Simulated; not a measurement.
# O_i (6-fold void) in ZrO2 (P2_1/c), charge 0, part 2 of 2

Aim: the structure, spin and electronic states of O_i (6-fold void) in ZrO2 (P2_1/c) with charge 0. The model is a cell of 96 host atoms with 1 O put in.

Plane-wave PAW DFT, r2SCAN; relaxation and single points of a defect supercell.

So far: The starting structure; Geometry, r2SCAN.

## 3. Single point

Level of this step: plane-wave PAW DFT, r2SCAN; single point of a neutral defect supercell on the structure relaxed with r2SCAN; PAW set soft_1.

The relaxed structure is kept and the sampling changed to a 2×2×2 shifted mesh. This run also reports how far each state near the gap is spread, and the spin density at the nuclei.

The sampling is now a 2×2×2 shifted mesh.

Contents of q0_M2.point/input.yaml:

```yaml
crystal:
  checkpoint: "../q0_M2.relax.run"
  host: checkpoint
basis:
  ecutwfc: 500
  xc_grid: 2
hamiltonian:
  xc: r2scan
  pseudopotentials: { kind: paw, paw: { folder: soft_1 } }
kpoints:
  mp_grid: { grid: [2, 2, 2], shift: [0.5, 0.5, 0.5] }
magnetization:
  spin_polarized: true
  initial_magnetization: 2
  spin_locking: { lock_magnetization: hard }
scf:
  occupations: { method: fermi_dirac, width: 0.01 }
  max_iter: 80
output:
  forces: true
  eigenvalues: true
  charged_corrections:
    epsilon: [[5.41, 0.0, 0.17], [0.0, 5.46, 0.0], [0.17, 0.0, 5.06]]
    static_epsilon: [[24.57, 0.0, 1.56], [0.0, 22.75, 0.0], [1.56, 0.0, 17.9]]
    defect_position: [0.435378, 0.017799, 0.233722]
  eigenstates: { localisation: true }
  populations: true
  efg: {}
  band_densities: [{ bands: [v1, v1] }, { bands: [c1, c1] }]
  write_density: true
  write_potential: true
  volumetric_format: npy
checkpoint:
  read: "../q0_M2.relax.run"
  write: "../q0_M2.point.run"
  compress: false
  write_wavefunctions: false
  write_every: 100000
```

Run with:

```sh
dft run input.yaml --threads 6 --pin off --max-ram 37683MiB --backend cuda --events-out ev --progress --plain --runs-dir out
```

Numbers of over 12 decimals in the logs are rounded to 6 here.

Log:

```text
[...]
crystal.checkpoint: the structure is that of <dir>, a `relax` run, at its step 8: its result, under r2scan at a charge of 0 e; 97 atoms read, 0 with a starting moment; crystal.structure_sha256 for this input is
Zr: output.efg is read without spin–orbit coupling, which moves field gradients at and beside such atoms by some per cent and up to a factor of two; PAW files take it under magnetization.noncollinear and magnetization.spin_orbit
[...]
concurrent solve slots: 4 of 6 are kept, ahead of what memory takes: no pass of the eigensolver takes more rounds on 4
[...]
GPU FFT provider: cuFFT
GPU libraries: cuBLAS 13.8.2, cuFFT 12.4.0, cuSOLVER 12.3.4
Crystal: 97 atoms, lattice volume = 1132.759 Å³
Basis set: ecut = 500 eV, 28759 PW (Γ), exchange–correlation on 160×160×160 points (8 copies of the dense FFT grid, shifted against one another)
Bands: 485, of which v1, the nominal top of the filled ones, is band 387 counted from 1 (386 counted from 0)
Symmetry: 1 space group operations
[...]
k-points: 4 of 8 (time reversal used)
[...]
Stability of the state it starts from, as read at its close in the collinear treatment: not read, because the mixer in use, unlike msr1, does not test its closes by its own steps (another_mixer); its run was given moments
Starting moments: Σ|m| = 2 μB on 97 of 97 sites; this step starts from the density that it was given
[...]
GPU buffer pool allocated for 512000 grid points (all kernels)
[...]
SCF iter   5: F=-171387.774142 eV  HF=-171387.774142 eV  |F-HF|=3.67e-9  |Δ(HF+E_count)|=   7.72e-8  Δρ=1.42e-6 (↑1.30e-6 ↓1.42e-6)  dr2=5.28e-8  dr2_τ=8.86e-10  dr2_m=4.93e-10  M=2.000 μB ∫|m|=2.335 μB  ethr=1.29e-11  ⟨swp⟩=10.6  Hψ=22876  notcnv=0
SCF 1 converged in 5 iterations: F = -171387.774142 eV  dr2 = 5.28e-8
[...]
this state was not tested for a lower state beside it, because the mixer in use, unlike msr1, does not test its closes by its own steps (another_mixer; see scf.mixing.algorithm and scf.lower_state_search)
SCF converged after 5 iterations
Magnetization: 2.0000 μB (388.0000 up, 386.0000 down)
Absolute magnetization: 2.3370 μB (∫|ρ↑−ρ↓|, with the PAW one-centre terms)
[...]
Per-site moments (μB) at R_I (Å): [(-0.000101859, 0.844957), (-0.00198724, 0.850351), (-0.000224795, 0.847269), [... 94 left out ...]
Free energy (F): -171387.774142 eV
[...]
Internal energy: -171387.774142 eV  (E = F + TS)
E sigma→0 (E₀):  -171387.774142 eV
Fermi energy:    10.951991 (↑ 12.244705, ↓ 10.911180) eV
[...]
--- Forces (eV/Å), atoms counted from 1 ---
  atom   1  Zr    -0.00006603     0.00308527    -0.00032442
  atom   2  Zr    -0.00338548    -0.00083512     0.00158111
  [... 6 atoms left out ...]
  atom   9  O      0.00141080     0.00124870    -0.00744199
  [... 15 atoms left out ...]
  atom  25  Zr     0.00222832     0.00381501     0.00049437
  atom  26  Zr    -0.00189125     0.01125673    -0.00102046
  [... 5 atoms left out ...]
  atom  32  O      0.00155880    -0.00179066     0.00741451
  [... 2 atoms left out ...]
  atom  35  O     -0.00286873    -0.00679766     0.00288550
  atom  36  O      0.00034914    -0.00802981    -0.00587541
  [... 15 atoms left out ...]
  atom  52  Zr    -0.00126495    -0.00055941     0.00137569
  atom  53  O     -0.00308733     0.00696553     0.00569871
  atom  54  O      0.00225414     0.00470403    -0.00510520
  [... 42 atoms left out ...]
  atom  97  O     -0.00080798     0.00232457     0.00437130
  max |Σ_I F_I| component: 1.96e-3 eV/Å
--- PAW observables at the nuclei: V_zz in 10²¹ V/m², potentials from the cell's mean, atoms counted from 1 ---
  [... 16 lines on atoms farther from the defect left out ...]
  atom   9  O  V_zz =    +1.473674   η = 0.5531   by run symmetry: allowed
            electrostatic potential = -627.499321 V   contact ρ = 2155.095043 e/Å³   contact ρ_s (e/Å³): all electrons -0.011797, valence -0.010782
  [... 30 lines on atoms farther from the defect left out ...]
  atom  25  Zr V_zz =    +3.569188   η = 0.9338   by run symmetry: allowed
[...]
atom  26  Zr V_zz =    -2.716293   η = 0.8498   by run symmetry: allowed
[...]
atom  32  O  V_zz =    +1.404475   η = 0.7457   by run symmetry: allowed
[...]
atom  35  O  V_zz =    +2.661032   η = 0.7034   by run symmetry: allowed
[...]
atom  36  O  V_zz =    +3.269253   η = 0.5915   by run symmetry: allowed
[...]
atom  52  Zr V_zz =    +3.558496   η = 0.9473   by run symmetry: allowed
[...]
atom  53  O  V_zz =    +3.112895   η = 0.6173   by run symmetry: allowed
[...]
atom  54  O  V_zz =    +2.577321   η = 0.7276   by run symmetry: allowed
[...]
atom  97  O  V_zz =   -12.502801   η = 0.1409   by run symmetry: allowed
[...]
--- Band table (eV; the first three rows and the last of 8) ---
[...]
[... further k-points left out ...]
--- Löwdin populations: 97 sites ---
  site symbol       q [e]    m [muB]
     0     Zr     10.4430    -0.0007
     1     Zr     10.4469    -0.0081
  [... 6 atoms left out ...]
     8      O      6.7421     0.0007
  [... 15 atoms left out ...]
    24     Zr     10.4596    -0.0450
    25     Zr     10.4352    -0.0196
  [... 5 atoms left out ...]
    31      O      6.7509     0.0002
  [... 2 atoms left out ...]
    34      O      6.6529     0.2282
    35      O      6.6392     0.2107
  [... 15 atoms left out ...]
    51     Zr     10.4594    -0.0454
    52      O      6.6414     0.2027
    53      O      6.6540     0.2242
  [... 42 atoms left out ...]
    96      O      6.3011     1.2324
  spilling = 0.004133 (of n_electrons = 774.000000)
--- Band densities, each state counted as filled ---
  window                                       electrons  max residual (eV)  cut levels
  bands: [v1, v1]                    1.000000 + 1.000000             3.8e-4           0
  bands: [c1, c1]                    1.000000 + 1.000000             4.3e-4           0
```

Elapsed: 33 s, on 1 × NVIDIA H100 80GB HBM3 with 6 threads of AMD EPYC 7R13 (Zen 3), shared host; peak memory 4 GiB.

Reading the cycles: dr2 is the Hartree energy of the density residual (eV), the measure of convergence; HF is the Harris–Foulkes estimate of the energy, which meets the free energy F at convergence.

Under r2SCAN at a 2×2×2 shifted mesh the largest force component on this structure is 0.01 eV/Å.

From eigenstates.tsv, first k-point; energies on the run's zero. The participation number counts the atoms that a state is spread over, of 97; bands count from 0.

```tsv
spin	band	energy (eV)	occupation	participation	largest share on	share
down	380	9.692	1.00	39.2	O54	0.07
down	381	9.733	1.00	45.2	O53	0.05
down	382	9.768	1.00	63.7	O6	0.03
down	383	9.825	1.00	45.1	O78	0.04
down	384	9.995	1.00	24.8	O5	0.05
down	385	10.029	1.00	25.1	O12	0.07
down	386	11.793	0.00	3.6	O97	0.49
down	387	12.323	0.00	2.9	O97	0.56
down	388	14.402	0.00	62.6	Zr16	0.03
down	389	14.500	0.00	64.0	Zr26	0.03
down	390	14.562	0.00	54.2	Zr52	0.05
up	382	9.739	1.00	58.2	O6	0.03
up	383	9.766	1.00	38.1	O42	0.04
up	384	9.832	1.00	23.2	O36	0.09
up	385	9.995	1.00	22.0	O72	0.06
up	386	10.044	1.00	15.9	O36	0.12
up	387	10.078	1.00	7.2	O35	0.21
up	388	14.401	0.00	62.7	Zr16	0.03
up	389	14.497	0.00	64.0	Zr26	0.03
up	390	14.561	0.00	55.9	Zr52	0.05
up	391	14.680	0.00	59.8	Zr87	0.03
up	392	14.740	0.00	58.1	Zr37	0.04
```

Under r2SCAN at the first k-point of a 2×2×2 shifted mesh, the highest filled state is spin up, spread over 7 of 97 atoms, and the lowest empty one, 1.72 eV above it, is spin down, spread over 4 of 97 atoms.

Valence electrons by atom (Löwdin), nearest atoms first, with the excess over far atoms of the same element, which can also hold differences between inequivalent host sites (the log counts sites from 0):

```tsv
atom	distance from the centre (Å)	electrons	excess
O97	0.68	6.301	-0.424
Zr25	1.99	10.460	0.013
O9	2.10	6.742	0.017
O36	2.25	6.639	-0.086
O54	2.27	6.654	-0.071
O53	2.36	6.641	-0.084
O35	2.39	6.653	-0.072
O32	2.59	6.751	0.026
```

The largest moments in the atoms' spheres: O97 1.16, O35 0.21, O54 0.21, O36 0.20, O53 0.19, O47 0.01 μB.

Contact couplings A = (2/3) μ0 ge μB gN μN ρs / (2S h), for each element's most abundant magnetic isotope:

```tsv
atom	isotope	distance from the centre (Å)	contact spin density (e/Å³)	A (MHz)
O97	17O	0.68	1.15	-51.4
O36	17O	2.25	0.494	-22.2
O53	17O	2.36	0.481	-21.6
O35	17O	2.39	0.407	-18.3
O54	17O	2.27	0.401	-18.0
Zr52	91Zr	2.64	-0.326	10.1
Zr25	91Zr	1.99	-0.324	10.0
Zr26	91Zr	2.86	-0.105	3.2
Zr51	91Zr	3.21	-0.101	3.1
Zr75	91Zr	3.81	-0.0669	2.1
```

Spin density in the ac plane at fractional y = 0.018, through the centre, with atoms of Zr and O within 0.45 Å of it.

Values in e/Å³, 13 rows by 16 columns, each cell a mean:
```
0.0 0.0 0.0 0.0 0.0 0.0 0.0 0.0 0.0 0.0 0.0 0.0 0.0 0.0 0.0 0.0
0.0 0.0 0.0 0.0 0.0 0.0 0.0 0.0 0.0 0.0 0.0 0.0 0.0 0.0 0.0 0.0
0.0 0.0 0.0 0.0 0.0 0.0 0.0 0.0 0.0 0.0 0.0 0.0 0.0 0.0 0.0 0.0
0.0 0.0 0.0 0.0 0.0 0.0 0.0 0.0 0.0 0.0 0.0 0.0 0.0 0.0 0.0 0.0
0.0 0.0 0.0 0.0 0.0 0.0 0.0 0.0 0.0 0.0 0.0 0.0 0.0 0.0 0.0 0.0
0.0 0.0 0.0 0.0 0.0 0.0 0.0 0.0 0.0 0.0 0.0 0.0 0.0 0.0 0.0 0.0
0.0 0.0 0.0 0.0 0.0 0.0 0.0 0.0 0.0 0.0 0.0 0.0 0.0 0.0 0.0 0.0
0.0 0.0 0.0 0.0 0.0 0.0 0.0 0.0 0.0 0.0 0.0 0.0 0.0 0.0 0.0 0.0
0.0 0.0 0.0 0.0 0.0 0.0 0.0 0.0 0.1 0.0 0.0 0.0 0.0 0.0 0.0 0.0
0.0 0.0 0.0 0.0 0.0 0.0 0.0 0.4 1.1 0.0 0.0 0.0 0.0 0.0 0.0 0.0
0.0 0.0 0.0 0.0 0.0 0.0 0.0 0.3 0.2 0.0 0.0 0.0 0.0 0.0 0.0 0.0
0.0 0.0 0.0 0.0 0.0 0.0 0.0 0.0 0.0 0.0 0.0 0.0 0.0 0.0 0.0 0.0
0.0 0.0 0.0 0.0 0.0 0.0 0.0 0.0 0.0 0.0 0.0 0.0 0.0 0.0 0.0 0.0
```
Columns run along a (10.3 Å), rows up along c (10.7 Å). Atoms in or near the plane, at fractional coordinates: Zr at (0.14, 0.11), Zr at (0.14, 0.60), Zr at (0.36, 0.39), Zr at (0.36, 0.89), Zr at (0.63, 0.11), Zr at (0.64, 0.61), Zr at (0.86, 0.39), Zr at (0.86, 0.90), O at (0.50, 0.25).

Valence density in the ac plane at fractional y = 0.018, through the centre, with atoms of Zr and O within 0.45 Å of it. It is the smooth field of the valence electrons, not physical close to the nuclei.

Ten even steps from '_' (0.0 e/Å³) to '@' (5.9 e/Å³), each cell a mean:
```
__..________________....______....______________......____
......____________--++==::....::..____________..==++==..__
....____________..==**++::......______________::****==..__
________________..--==--..____________________..----::____
__________________________________________________________
__________________________________________________________
__________________________________________________________
______..::..______________________..::--..________________
____::****++::__________________..==****==..______________
__..==******::__________________::++****==..______________
____::++++--____________________..--++--..________________
______....________________________________________________
__..________________....________________________......____
......____________--++++--..__________________..==++--....
....____________..==****--..__________________::****==..__
________________..--==--..____________________..----::____
__________________________..--::..________________________
________________________..==@@##::________________________
________________________..==##++..________________________
______..::::______________......__..::::..________________
____::****++::__________________..++****--________________
__..==******::__________________::******--________________
____::++++::____________________..==++--..________________
______..__________________________....____________________
```
Columns run along a (10.3 Å), rows up along c (10.7 Å). Atoms in or near the plane, at fractional coordinates: Zr at (0.14, 0.11), Zr at (0.14, 0.60), Zr at (0.36, 0.39), Zr at (0.36, 0.89), Zr at (0.63, 0.11), Zr at (0.64, 0.61), Zr at (0.86, 0.39), Zr at (0.86, 0.90), O at (0.50, 0.25).

Electrostatic potential energy in the ac plane at fractional y = 0.018, through the centre, with atoms of Zr and O within 0.45 Å of it. With pseudopotentials it is smooth inside the atoms' cores, unlike the true potential.

Ten even steps from '0' (-47 eV) to '9' (17 eV), each cell a mean:
```
99999999875578999999999754578
88999998631147878999997410158
99999998510037889999987300158
99999998621368999999987422479
99999999876789999999998877899
99999999999999999999999999999
99988889999999999887899999999
98753468999999998533578999999
97300047999999985100158999999
86100047999999984000168999999
86311368999999985212589999999
98766789998889998767899988899
99999999875568999999999865578
88999998631136899999997410258
99999998510026899999987300158
99999998621258999999987422479
99999999876788668999998877899
99999999999985236999999999999
99988889999995347888899999999
98743468999998787533579999999
97300047999999984100268999999
86100047999999973000268999999
87311368999999985212589999999
98766789998899988667899988899
```
Columns run along a (10.3 Å; values clipped at the 3rd and 97th percentile), rows up along c (10.7 Å). Atoms in or near the plane, at fractional coordinates: Zr at (0.14, 0.11), Zr at (0.14, 0.60), Zr at (0.36, 0.39), Zr at (0.36, 0.89), Zr at (0.63, 0.11), Zr at (0.64, 0.61), Zr at (0.86, 0.39), Zr at (0.86, 0.90), O at (0.50, 0.25).

From the caveats of place-levels on the r2SCAN run of this state at a 2×2×2 shifted mesh, each cut to its opening words:

- charge 0 (2 μB): flagged: stability check not made

## 4. Summary of results

* charge: 0
* total moment: 2.00 μB, locked in the input
* energy over the lowest state of this charge, uncorrected: 1.03 eV
* energy gained in the first finished relaxation of this state as set up: 4.01 eV, from the start as set up
* largest displacement from the places given at the start: 0.68 Å
* neighbours of O97: O 2.20, O 2.21, O 2.23, O 2.23, Zr 2.23, Zr 2.23 Å
* highest filled state at the first k-point: spin up, spread over 7 of 97 atoms
* lowest empty state at the first k-point: 1.72 eV above it, spin down, spread over 4 of 97 atoms
* largest moment in an atom's sphere: 1.16 μB on O97
* largest contact hyperfine coupling: -51 MHz (17O, O97)

**Reading.** At charge 0 the cell relaxes by 4.01 eV from its start (a figure that depends in part on that start) in its first finished relaxation; after the last one (r2SCAN) atoms stand up to 0.68 Å from the places given at the start; at the first k-point the highest filled state is spread over 7 of 97 atoms and the lowest empty one lies 1.72 eV above it. place-levels (r2SCAN) holds charge 0 at 0 μB (lowest) and 2 μB (1.03 eV over the lowest), and puts (+1/0) at 0.36 eV and (0/−1) at 2.00 eV (no change of the lowest state) above the valence top, with a gap of 4.16 eV. Another run of this charge, with another spin or start, lies 1.03 eV lower under r2SCAN at a 2×2×2 shifted mesh, so this is not the ground state. The energy fell by 4.008 eV from the randomly displaced start; against the sites as typed, O97 ends farthest off, by 0.68 Å, once the mean shift is taken out. O97 ends 0.68 Å from where it was put, so the defect's name tells the start alone. Limits: r2SCAN makes the gap too small and tends to spread out bound carriers.

[Logs are printed without paths, hosts, clocks, repeated set-up lines and the standing remarks that a program may print on its own settings, such as how far it seeks lower states.]

[Hosts, paths, dates, database ids (printed as entryN), source tags and the programs' standing remarks are cut or masked in the printed files.]

[A defect's name tells the site on which it was built; relaxed atoms can leave that site.]

[For some hosts the program warned that the k-mesh of the response run may be too coarse for force constants and the static dielectric constant; such warnings are not shown here.]
